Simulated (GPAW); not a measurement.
# Quasiparticle gap of Diamond (Fd-3m, 2 atoms a cell) in GPAW, part 2 of 2

Aim: the G0W0 gap of Diamond (Fd-3m, 2 atoms a cell) on LDA, step by step.

GPAW 26.7.0; LDA and many-body steps on it, plane waves. Known limits of the many-body steps: not at the basis limit.

So far. Step 3 (Bands along the symmetry lines): The gap is 4.102 eV, −0.024 eV from the run before at this level. Step 4 (Empty states on the mesh, 8×8×8 mesh, 69 bands): On this mesh the gap is 4.102 eV.

**5. Screening and self-energy, 8×8×8 mesh, 59 bands, screening to 175 eV**

G0W0 replaces the xc potential by the self-energy, built once from these orbitals. Only a window of levels is corrected, while the sums run over the empty bands that the input names.

This step: G0W0 on LDA, plane waves, PAW.

The input, run.py:

```python
import json
import numpy as np
from gpaw.mpi import world
from gpaw.response.g0w0 import G0W0

gw = G0W0('full.gpw',
    filename='gw',
    kpts=[0, 12],
    bands=(2, 6),
    ecut=175,
    nbands=59,
    integrate_gamma='WS',
    ppa=True)
gw.calculate()
res = {mode: {k: v for k, v in r.items() if k != 'sigma_eskwn'}
       for mode, r in gw.all_results.items()}

if world.rank == 0:
    with open('result.json', 'w') as f:
        json.dump(res, f, default=lambda x: x.tolist())
```

Run with:

```
$ mpirun -n 4 gpaw python run.py
```

Numbers of over 12 decimals in the logs are rounded to 6 here.

Log:

```text
Using integrator: PointIntegrator
FrequencyGridDescriptor(from 0.000+0.000j to 0.000+27.211j eV, 2 points)
Nonperiodic BCs:  [False False False]
Using integrator: PointIntegrator
FrequencyGridDescriptor(from 0.000+0.000j to 0.000+27.211j eV, 2 points)
Nonperiodic BCs:  [False False False]
  ___  _ _ _
 |   || | | |
 | | || | | |
 |__ ||_____|
 |___|

BZ k-points: Symmetries present (total): 24

  [... matrices ...]
512 k-points: 8 x 8 x 8 Monkhorst-Pack grid + [1/16,1/16,1/16]
29 k-points in the irreducible part of the Brillouin zone
       k-points in crystal coordinates                weights
   0:     0.00000000    0.00000000    0.00000000          1/512
   1:     0.12500000    0.12500000    0.00000000          6/512
   2:     0.12500000    0.12500000    0.12500000          8/512
   3:     0.25000000    0.12500000    0.12500000         12/512
   4:     0.25000000    0.25000000    0.00000000          6/512
   5:     0.25000000    0.25000000    0.12500000         24/512
   6:     0.25000000    0.25000000    0.25000000          8/512
   7:     0.37500000    0.25000000   -0.37500000         24/512
   8:     0.37500000    0.25000000    0.12500000         24/512
   9:     0.37500000    0.25000000    0.25000000         24/512
          ...
  28:     0.50000000    0.50000000    0.50000000          4/512

Distributing spins, k-points and bands (1 x 2 x 4) over 4 processes
Number of blocks: 1

Quasi particle states:
k-points (IBZ indices): [0, 12]
Band range: (2, 6)
  [... matrices ...]
Computational parameters:
Plane wave cut-off: 175 eV
Number of bands: 59
Coulomb cutoff: None
Broadening: 0.1 eV

fxc modes: GW
Kernel: RPA
Using Godby-Needs plasmon-pole approximation:
  Fitting energy: i*E0, E0 = 1.000 Hartree
Summing all q:

Calculating screened Coulomb potential
No Coulomb truncation
FrequencyGridDescriptor(from 0.000+0.000j to 0.000+27.211j eV, 2 points)
Removing empty qpoint cache files...

Calculating chi0 body with:
    Ground state adapter containing:
    Number of spins: 1
    Number of kpoints: 512
    Number of irreducible kpoints: 29
    Number of completely occupied states: 4
    Number of partially occupied states: 4
    Occupied states memory: 0.205994 M / cpu

    Linear response parametrization:
    q_c: [0.0, 0.0, 0.0]
    Number of frequency points: 2
    Planewave cutoff: 175.0
    Number of bands: 59
    Number of planewaves: 59
    Broadening (eta): 1e-06
    comm.size: 4
    kncomm.size: 4
    blockcomm.size: 1

    Memory estimate of potentially large arrays:
        chi0_wGG: 0.106232 M / cpu
Integrating chi0 body.

Symmetries of q_c:
    Direct symmetries (Uq -> q): 24
    Indirect symmetries (TUq -> q): 24
In total 48 allowed symmetries.

  [... matrices ...]
29 groups of equivalent kpoints. 94.3359375% reduction.

Integral kind: response function
Integrating chi0 head and wings.

Symmetries of q_c:
    Direct symmetries (Uq -> q): 24
    Indirect symmetries (TUq -> q): 24
In total 48 allowed symmetries.

  [... matrices ...]
29 groups of equivalent kpoints. 94.3359375% reduction.

Integral kind: response function wings

Calculating chi0 body with:
    Ground state adapter containing:
    Number of spins: 1
    Number of kpoints: 512
    Number of irreducible kpoints: 29
    Number of completely occupied states: 4
    Number of partially occupied states: 4
    Occupied states memory: 0.205994 M / cpu

[... the further q-points ...]

Results:
f:      Occupation numbers
eps:     KS-eigenvalues [eV]
vxc:     KS vxc [eV]
exx:     Exact exchange [eV]
sigma:   Self-energies [eV]
dsigma:  Self-energy derivatives
Z:       Renormalization factors
qp:      QP-energies [eV]

k-point 0 (0): (0.000, 0.000, 0.000)                GW
band       f     eps     vxc     exx   sigma  dsigma       Z      qp
                                                                   GW
   2   1.000  11.806 -18.019 -20.027   1.552  -0.205   0.830  11.428
   3   1.000  11.806 -18.019 -20.027   1.552  -0.205   0.830  11.428
   4   0.000  17.354 -16.713 -10.346  -4.735  -0.204   0.830  18.709
   5   0.000  17.354 -16.713 -10.346  -4.735  -0.204   0.830  18.709

k-point 1 (12): (0.375, 0.375, 0.000)                GW
band       f     eps     vxc     exx   sigma  dsigma       Z      qp
                                                                   GW
   2   1.000   6.070 -16.798 -21.028   3.261  -0.232   0.812   5.283
   3   1.000   6.070 -16.798 -21.028   3.261  -0.232   0.812   5.283
   4   0.000  15.908 -15.366  -9.666  -4.633  -0.189   0.841  16.806
   5   0.000  18.459 -14.392  -8.153  -5.159  -0.187   0.843  19.369
```

The job ended after 48 s (4 MPI ranks of Arm Neoverse V1, shared host; peak memory 0.8 GiB).

This step gave:

- G0W0 gap on the points computed: 5.377 eV
- least direct G0W0 gap on the computed points: 7.281 eV
- Z at the valence top: 0.8298
- Z at the conduction bottom: 0.8411
- starting gap on the mesh: 4.102 eV
- k of the valence top: 0, 0, 0
- k of the conduction bottom: 0.375, 0.375, 0

The gap on the mesh goes from 4.10 eV to 5.38 eV, a correction of +1.28 eV. The start differs from the 4.13 eV found before because the two sample other k points.

Limits: finite bands, cutoff and mesh. v1 is the top filled band, c1 the lowest empty one. Levels before and after the correction, in eV, zero at the valence-band top of each column:

|  | conduction bottom | valence top |
| --- | --- | --- |
| Kohn-Sham | 4.10 | 0.00 |
| G0W0 | 5.38 | 0.00 |

|  | level | energy (eV) |
| --- | --- | --- |
| Kohn-Sham | Γ v2-v1 | 0.000 |
| Kohn-Sham | Γ c1-c2 | 5.548 |
| Kohn-Sham | (0.375 0.375 0) v2-v1 | -5.736 |
| Kohn-Sham | (0.375 0.375 0) c1 | 4.102 |
| Kohn-Sham | (0.375 0.375 0) c2 | 6.653 |
| G0W0 | Γ v2-v1 | 0.000 |
| G0W0 | Γ c1-c2 | 7.281 |
| G0W0 | (0.375 0.375 0) v2-v1 | -6.145 |
| G0W0 | (0.375 0.375 0) c1 | 5.377 |
| G0W0 | (0.375 0.375 0) c2 | 7.941 |

**6. Where the time went**

Times are wall times on 4 MPI ranks of Arm Neoverse V1, shared host, good to a factor of about two.

| step | time | share | memory (GiB) |
| --- | --- | --- | --- |
| ground state | 4.7 s | 8 % | 0.56 |
| bands along the symmetry lines | 3.9 s | 6 % | 0.45 |
| empty states on the mesh | 4.3 s | 7 % | 0.63 |
| screening and self-energy | 48 s | 79 % | 0.8 |

**7. Outcome**

* LDA gap: 4.10 eV, indirect
* G0W0 gap on the mesh: 5.38 eV
* GW settings: 8×8×8 mesh, 59 bands, screening to 175 eV, Godby-Needs plasmon pole
* known limits: not at the basis limit

G0W0 moves the gap on the mesh from 4.10 eV to 5.38 eV (+1.28 eV), with Z of 0.83 and 0.84 at the edges. Only 2 of the mesh's irreducible points were corrected, so a valley elsewhere could overtake. The dearest step here is «screening and self-energy». Against experiment, by G0W0@LDA: the gap of 5.38 eV lies −0.09 eV from the measured 5.47 eV (kind not stated, quoted 2024); the gap of 5.38 eV lies −0.12 eV from the measured 5.5 eV (kind not stated, quoted 2019). The calculation has static nuclei and no excitons; a measured gap holds zero-point and thermal motion, which mostly lowers it. Bands and cutoff are finite, so the gap is not at the basis limit. The miss can reach some tenths of an eV and take either sign; the mesh is an error of its own. These stock PAW sets were not made for GW. In the G0W0 run levels were corrected at 2 k points alone, so a gap called «on the mesh» is the least over those, and an edge elsewhere would be missed.

[Paths, hosts, dates, memory and timing lines, banners, echoed tables and standing remarks are left out of the program output.]

[Logs are printed without paths, hosts, clocks, repeated set-up lines and the standing remarks that a program may print on its own settings, such as how far it seeks lower states.]

[Runs of the session that timed out or met a known fault of the program may be left out.]

[Hosts, paths, dates, database ids (printed as entryN), source tags and the programs' standing remarks are cut or masked in the printed files.]
